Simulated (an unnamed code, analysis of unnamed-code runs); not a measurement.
# MgIn2S4 (Fd-3m), nudged elastic band: H transfer from S to S (q = +1), part 2 of 2

Aim: the barrier of one jump in MgIn2S4 (Fd-3m) at charge +1: H transfer from S to S. The model is a cell of 56 host atoms with 1 H put in; H is the atom that moves.

unnamed code; plane-wave PAW DFT, PBEsol; nudged elastic band between two relaxed defect structures at fixed charge in a uniform background.

So far: Set-up; Relaxation of the start point, charge +1; Relaxation of the end point, charge +1.

## 4. Nudged elastic band, charge +1

3 movable images are laid between the ends on a pair-potential path, which keeps atoms from colliding in the first guess. Each image feels the true force across the path and a spring force along it. The highest image is set to climb to the top of the path.

This step: plane-wave PAW DFT, PBEsol; nudged elastic band between two relaxed defect structures at fixed charge in a uniform background.

Contents of qp1_c56k1.neb/input.yaml:

```yaml
crystal:
  lattice:
    - [10.75817517, 0.0, 0.0]
    - [0.0, 10.75817517, 0.0]
    - [0.0, 0.0, 10.75817517]
  atoms:
    - { symbol: Mg, position: [-0.00113704, -0.00019953, 0.49789071] }
    - { symbol: Mg, position: [0.00036481, 0.49812525, -0.00284678] }
    - { symbol: Mg, position: [0.49978309, -0.00020418, -0.00077974] }
    - { symbol: Mg, position: [0.48486664, 0.48954532, 0.50826906] }
    - { symbol: Mg, position: [0.24936485, 0.25119256, 0.74803804] }
    - { symbol: Mg, position: [0.25465707, 0.75368533, 0.24419236] }
    - { symbol: Mg, position: [0.75097667, 0.25436321, 0.24637569] }
    - { symbol: Mg, position: [0.75562581, 0.75697783, 0.74501241] }
    - { symbol: In, position: [0.12649987, 0.1272078, 0.12222361] }
    - { symbol: In, position: [0.12510703, 0.62670872, 0.62484407] }
    - { symbol: In, position: [0.6253496, 0.12617338, 0.62303788] }
    - { symbol: In, position: [0.63206572, 0.62909661, 0.09345701] }
    - { symbol: In, position: [0.37608874, 0.37648367, 0.12213099] }
    - { symbol: In, position: [0.37385123, 0.87818513, 0.62456109] }
    - { symbol: In, position: [0.87530324, 0.37669864, 0.62229483] }
    - { symbol: In, position: [0.87634405, 0.880913, 0.12354958] }
    - { symbol: In, position: [0.37423764, 0.12495995, 0.37284072] }
    - { symbol: In, position: [0.37121325, 0.62612727, 0.87360966] }
    - { symbol: In, position: [0.87597036, 0.12764625, 0.87194012] }
    - { symbol: In, position: [0.89486969, 0.62654703, 0.3643698] }
    - { symbol: In, position: [0.12495723, 0.3723404, 0.37336537] }
    - { symbol: In, position: [0.12516836, 0.87728963, 0.87351319] }
    - { symbol: In, position: [0.62378711, 0.37146714, 0.87162794] }
    - { symbol: In, position: [0.62316718, 0.88220532, 0.37378222] }
    - { symbol: S, position: [0.38266013, 0.11953772, 0.61529823] }
    - { symbol: S, position: [0.39192938, 0.61971284, 0.11690955] }
    - { symbol: S, position: [0.88319248, 0.12107467, 0.11516338] }
    - { symbol: S, position: [0.88255536, 0.62048365, 0.60959782] }
    - { symbol: S, position: [0.36552971, 0.36517951, 0.36369815] }
    - { symbol: S, position: [0.36734018, 0.8679675, 0.8665103] }
    - { symbol: S, position: [0.86598123, 0.36947623, 0.86395988] }
    - { symbol: S, position: [0.86465114, 0.86395365, 0.3653584] }
    - { symbol: S, position: [0.36913385, 0.13429371, 0.130481] }
    - { symbol: S, position: [0.36422488, 0.63513738, 0.6332393] }
    - { symbol: S, position: [0.86763108, 0.13450476, 0.62919395] }
    - { symbol: S, position: [0.86708215, 0.63509785, 0.12795865] }
    - { symbol: S, position: [0.11762535, 0.11921145, 0.88056196] }
    - { symbol: S, position: [0.1288883, 0.61752827, 0.37919401] }
    - { symbol: S, position: [0.61850414, 0.12157261, 0.3783839] }
    - { symbol: S, position: [0.61699095, 0.61733159, 0.86245696] }
    - { symbol: S, position: [0.38248639, 0.38441648, 0.88079018] }
    - { symbol: S, position: [0.38334496, 0.88432832, 0.38139915] }
    - { symbol: S, position: [0.88302816, 0.3879948, 0.37932278] }
    - { symbol: S, position: [0.88306504, 0.88563628, 0.88216613] }
    - { symbol: S, position: [0.13384341, 0.36949444, 0.13092335] }
    - { symbol: S, position: [0.13157034, 0.86848677, 0.63108846] }
    - { symbol: S, position: [0.63232391, 0.36599889, 0.63056138] }
    - { symbol: S, position: [0.6329241, 0.86359039, 0.13316052] }
    - { symbol: S, position: [0.13100404, 0.13128774, 0.36472205] }
    - { symbol: S, position: [0.13022224, 0.63430018, 0.86793902] }
    - { symbol: S, position: [0.63317502, 0.13136632, 0.86729326] }
    - { symbol: S, position: [0.62616436, 0.63083323, 0.39170792] }
    - { symbol: S, position: [0.11703913, 0.38487938, 0.61536214] }
    - { symbol: S, position: [0.11776468, 0.88455031, 0.11579051] }
    - { symbol: S, position: [0.6194783, 0.39067525, 0.11518619] }
    - { symbol: S, position: [0.61725494, 0.88605192, 0.61512171] }
    - { symbol: H, position: [0.69101112, 0.64216429, 0.50099552] }
total_charge: 1
basis:
  ecutwfc: 420
  xc_grid: 2
hamiltonian:
  xc: pbesol
kpoints:
  mp_grid: { grid: [1, 1, 1] }
scf:
  occupations: { method: fixed }
  max_iter: 100
output:
  forces: true
neb:
  images: 3
  f_tol: 0.04
  climbing: true
  initial_path: idpp
  max_iterations: 45
  order_check: false
  final_atoms:
    - { symbol: Mg, position: [0.01661556, 0.01143378, 0.50925521] }
    - { symbol: Mg, position: [-0.00075777, 0.5019431, -0.00118137] }
[... 9 atom lines left out ...]
    - { symbol: In, position: [0.62556362, 0.61999233, 0.12173893] }
[... 3 atom lines left out ...]
    - { symbol: In, position: [0.86729492, 0.87548843, 0.10281628] }
[... 3 atom lines left out ...]
    - { symbol: In, position: [0.87701643, 0.62140864, 0.37457491] }
[... 3 atom lines left out ...]
    - { symbol: In, position: [0.59235909, 0.87245186, 0.36082575] }
[... 3 atom lines left out ...]
    - { symbol: S, position: [0.883203, 0.61654887, 0.6152194] }
[... 3 atom lines left out ...]
    - { symbol: S, position: [0.88510867, 0.87082952, 0.38262622] }
[... 3 atom lines left out ...]
    - { symbol: S, position: [0.86738097, 0.63836701, 0.13348948] }
[... 11 atom lines left out ...]
    - { symbol: S, position: [0.63054553, 0.86643499, 0.12761118] }
[... 3 atom lines left out ...]
    - { symbol: S, position: [0.63486857, 0.63847977, 0.36449126] }
[... 3 atom lines left out ...]
    - { symbol: S, position: [0.61888535, 0.88082614, 0.60516251] }
    - { symbol: H, position: [0.79864093, 0.87525618, 0.47709743] }
```

Started as:

```sh
$ dft run input.yaml --threads 32 --pin off --max-ram 84787MiB --backend cuda --events-out ev --progress --plain --runs-dir out --max-vram 78GiB
```

Numbers of over 12 decimals in the logs are rounded to 6 here.

The log of the run:

```text
[...]
Warning: neb: disabling space-group detection — the band's intermediate images generally break the endpoint symmetry, so no spatial operation reduces the k-mesh or symmetrises the density, except that a semilocal band can use its path's symmetry ahead of [...]
[...]
parallel-image band execution: 3 concurrent image workers
NEB image 0
[...]
Crystal: 57 atoms, lattice volume = 1245.133 Å³
Basis set: ecut = 420 eV, 24303 PW (Γ), exchange–correlation on 144×144×144 points (8 copies of the dense FFT grid, shifted against one another)
Bands: 297, of which v1, the nominal top of the filled ones, is band 240 counted from 1 (239 counted from 0)
Symmetry: 1 space group operations
k-points: 1
[...]
SCF iter   1: F=—  HF=-132088.185411 eV  |F-HF|=—  |Δ(HF+E_count)|=         —  Δρ=4.39e-3  dr2=5.43e-1  ethr=1.77e-3  ⟨swp⟩=5.0  Hψ=841  notcnv=0  defer=53
[...]
SCF iter   2: F=—  HF=-132088.042267 eV  |F-HF|=—  |Δ(HF+E_count)|=   1.43e-1  Δρ=1.61e-3  dr2=5.27e-2  ethr=1.13e-4  ⟨swp⟩=2.0  Hψ=402  notcnv=0  defer=55
[...]
SCF iter   8: F=-132088.026309 eV  HF=-132088.026309 eV  |F-HF|=7.07e-9  |Δ(HF+E_count)|=   8.84e-8  Δρ=9.16e-7  dr2=2.30e-8  ethr=2.08e-11  ⟨swp⟩=4.0  Hψ=895  notcnv=0
SCF 1 converged in 8 iterations: F = -132088.026309 eV  dr2 = 2.30e-8
[...]
SCF 2 converged in 8 iterations: F = -132088.024948 eV  dr2 = 2.15e-8
[...]
SCF 4 converged in 9 iterations: F = -132085.675754 eV  dr2 = 3.29e-8
[...]
SCF 6 converged in 8 iterations: F = -132087.376583 eV  dr2 = 8.07e-8
[...]
SCF 8 converged in 8 iterations: F = -132087.336395 eV  dr2 = 4.92e-8
[...]
SCF 10 converged in 8 iterations: F = -132086.610047 eV  dr2 = 4.81e-8
[...]
SCF 12 converged in 7 iterations: F = -132087.680733 eV  dr2 = 9.46e-8
[...]
SCF 14 converged in 7 iterations: F = -132087.734016 eV  dr2 = 7.30e-8
[...]
SCF 16 converged in 8 iterations: F = -132087.019551 eV  dr2 = 1.22e-8
[...]
SCF 18 converged in 7 iterations: F = -132087.708149 eV  dr2 = 5.21e-8
[...]
SCF 20 converged in 7 iterations: F = -132087.793713 eV  dr2 = 4.14e-8
[...]
SCF 22 converged in 7 iterations: F = -132087.155693 eV  dr2 = 5.97e-8
[...]
SCF 24 converged in 7 iterations: F = -132087.747335 eV  dr2 = 5.82e-8
[...]
SCF 26 converged in 7 iterations: F = -132087.745245 eV  dr2 = 2.96e-8
[...]
SCF 28 converged in 7 iterations: F = -132087.247273 eV  dr2 = 7.06e-8
[...]
SCF 30 converged in 6 iterations: F = -132087.762598 eV  dr2 = 5.58e-8
[...]
SCF 32 converged in 6 iterations: F = -132087.742697 eV  dr2 = 3.60e-8
[...]
SCF 34 converged in 6 iterations: F = -132087.256361 eV  dr2 = 1.72e-8
[...]
SCF 36 converged in 7 iterations: F = -132087.773385 eV  dr2 = 5.39e-8
[...]
SCF 38 converged in 6 iterations: F = -132087.740812 eV  dr2 = 4.72e-8
[...]
SCF 40 converged in 5 iterations: F = -132087.257049 eV  dr2 = 3.82e-8
[...]
SCF 42 converged in 6 iterations: F = -132087.778843 eV  dr2 = 4.61e-8
[...]
SCF 44 converged in 7 iterations: F = -132087.741061 eV  dr2 = 3.15e-8
[...]
- [0.0, 10.75817517, 0.0]
    - [0.0, 0.0, 10.75817517]
  atoms:
    - { symbol: Mg, position: [-0.003582, -0.002357, 0.503061] }
    - { symbol: Mg, position: [0.002733, 0.498136, -0.002173] }
    - { symbol: Mg, position: [0.496945, 0.004022, -0.002150] }
    - { symbol: Mg, position: [0.503248, 0.504544, 0.503103] }
    - { symbol: Mg, position: [0.249853, 0.251090, 0.751927] }
    - { symbol: Mg, position: [0.249811, 0.751107, 0.243220] }
    - { symbol: Mg, position: [0.749834, 0.251120, 0.243344] }
    - { symbol: Mg, position: [0.749851, 0.751094, 0.740971] }
    - { symbol: In, position: [0.124907, 0.126288, 0.123863] }
    - { symbol: In, position: [0.125784, 0.624951, 0.627418] }
    - { symbol: In, position: [0.623652, 0.127019, 0.627289] }
    - { symbol: In, position: [0.626215, 0.627417, 0.122701] }
    - { symbol: In, position: [0.374677, 0.376043, 0.123938] }
    - { symbol: In, position: [0.373829, 0.877320, 0.627449] }
    - { symbol: In, position: [0.875893, 0.375205, 0.627319] }
    - { symbol: In, position: [0.873460, 0.874859, 0.122742] }
    - { symbol: In, position: [0.369511, 0.131453, 0.377644] }
    - { symbol: In, position: [0.377195, 0.626896, 0.874420] }
    - { symbol: In, position: [0.874029, 0.123782, 0.874341] }
    - { symbol: In, position: [0.897419, 0.603967, 0.363872] }
    - { symbol: In, position: [0.130217, 0.370630, 0.377847] }
    - { symbol: In, position: [0.122492, 0.875235, 0.874507] }
    - { symbol: In, position: [0.625635, 0.378358, 0.874484] }
    - { symbol: In, position: [0.602282, 0.898117, 0.364013] }
    - { symbol: S, position: [0.381775, 0.119171, 0.618302] }
    - { symbol: S, position: [0.385860, 0.618782, 0.117286] }
    - { symbol: S, position: [0.882157, 0.115176, 0.117265] }
    - { symbol: S, position: [0.884277, 0.616709, 0.607633] }
    - { symbol: S, position: [0.370583, 0.371781, 0.367826] }
    - { symbol: S, position: [0.365740, 0.868980, 0.868469] }
    - { symbol: S, position: [0.867682, 0.367005, 0.868402] }
    - { symbol: S, position: [0.858452, 0.859423, 0.369995] }
    - { symbol: S, position: [0.366715, 0.134216, 0.134550] }
    - { symbol: S, position: [0.368287, 0.635334, 0.632674] }
    - { symbol: S, position: [0.865606, 0.132651, 0.632583] }
    - { symbol: S, position: [0.868984, 0.631992, 0.130639] }
    - { symbol: S, position: [0.116202, 0.117459, 0.882339] }
    - { symbol: S, position: [0.129458, 0.614809, 0.382472] }
    - { symbol: S, position: [0.613673, 0.130290, 0.382368] }
    - { symbol: S, position: [0.620145, 0.621331, 0.880579] }
    - { symbol: S, position: [0.383448, 0.384709, 0.882384] }
    - { symbol: S, position: [0.370204, 0.887320, 0.382475] }
    - { symbol: S, position: [0.885998, 0.371844, 0.382420] }
    - { symbol: S, position: [0.879518, 0.880829, 0.880618] }
    - { symbol: S, position: [0.132898, 0.368047, 0.134642] }
    - { symbol: S, position: [0.131341, 0.866905, 0.632727] }
    - { symbol: S, position: [0.633975, 0.369530, 0.632641] }
    - { symbol: S, position: [0.630677, 0.870233, 0.130715] }
    - { symbol: S, position: [0.129100, 0.130363, 0.367790] }
    - { symbol: S, position: [0.133939, 0.633190, 0.868489] }
    - { symbol: S, position: [0.631948, 0.135165, 0.868379] }
    - { symbol: S, position: [0.641279, 0.642741, 0.370001] }
    - { symbol: S, position: [0.117809, 0.383069, 0.618402] }
    - { symbol: S, position: [0.113800, 0.883475, 0.117320] }
    - { symbol: S, position: [0.617478, 0.387094, 0.117351] }
    - { symbol: S, position: [0.615391, 0.885467, 0.607695] }
    - { symbol: H, position: [0.749859, 0.751100, 0.391587] }
```

The job ended after 10 s (1 × NVIDIA GB200 with 32 threads of Arm Neoverse V2, shared host; peak memory 1.8 GiB; 52 s of CPU time).

Images along the path:

```
image  path (Å)  energy (eV)     H57: x, y, z (Å)
    0     0.000       0.0000  7.434, 6.909, 5.390
    1     1.066       0.2475  7.668, 7.373, 4.649
    2     2.131       0.7692  8.067, 8.080, 4.213
    3     3.123       0.2852  8.476, 8.722, 4.606
    4     4.115       0.0014  8.592, 9.416, 5.133
```

Read from the output:

| Property | Result |
| --- | --- |
| free energy | -132087.2571 eV |
| barrier forward | 0.7692 eV |
| barrier backward | 0.7679 eV |
| end less start | 0.001361 eV |
| hop length | 2.774 Å |

Track of the atom that was set to move:

| image | x (Å) | y (Å) | z (Å) | nearest neighbour | distance (Å) |
| --- | --- | --- | --- | --- | --- |
| 0 | 7.434 | 6.909 | 5.39 | S | 1.373 |
| 1 | 7.668 | 7.373 | 4.649 | S | 1.37 |
| 2 | 8.067 | 8.08 | 4.213 | S | 1.666 |
| 3 | 8.476 | 8.722 | 4.606 | S | 1.371 |
| 4 | 8.592 | 9.416 | 5.133 | S | 1.379 |

The band met its tolerance of 0.04 eV/Å after 14 iterations, with image 2 on top (the start counts as 0). H57, which moves farthest between the ends, has 1 S at 1.37 Å nearest at the start and 2 S at 1.67 Å at the top. In at least one step between neighbouring images a covalent bond changes partner or an atom goes far. The images sample such a step coarsely, so the top may lie higher.

## 5. What came out

```yaml
barrier_forward: 0.77 eV (in doubt, see below)
barrier_backward: 0.77 eV
end_less_start: 0.00 eV
hop_length: 2.77 Å
band_iterations_as_the_log_counts_them: 14
```

What this shows: The top of the band lies 0.77 eV above the start and 0.77 eV above the end. In at least one step between neighbouring images a covalent bond changes partner or an atom goes far. The images sample such a step coarsely, so the top may lie higher. For hydrogen, zero-point energy and tunnelling change the rate much, so no rate follows from this barrier alone. The order of the top as a saddle was not checked for all atoms, so a bent path could be lower. No image-charge correction is applied; it largely cancels along a path if the charge stays localised alike. Limits: sampling at the zone centre alone can move energies of charged and open-shell states by tenths of an eV or more in cells of this size; spin–orbit coupling, which can matter with heavy atoms, is left out.

[Logs are printed without paths, hosts, clocks, repeated set-up lines and the standing remarks that a program may print on its own settings, such as how far it seeks lower states.]

[Hosts, paths, dates, database ids (printed as entryN), source tags and the programs' standing remarks are cut or masked in the printed files.]
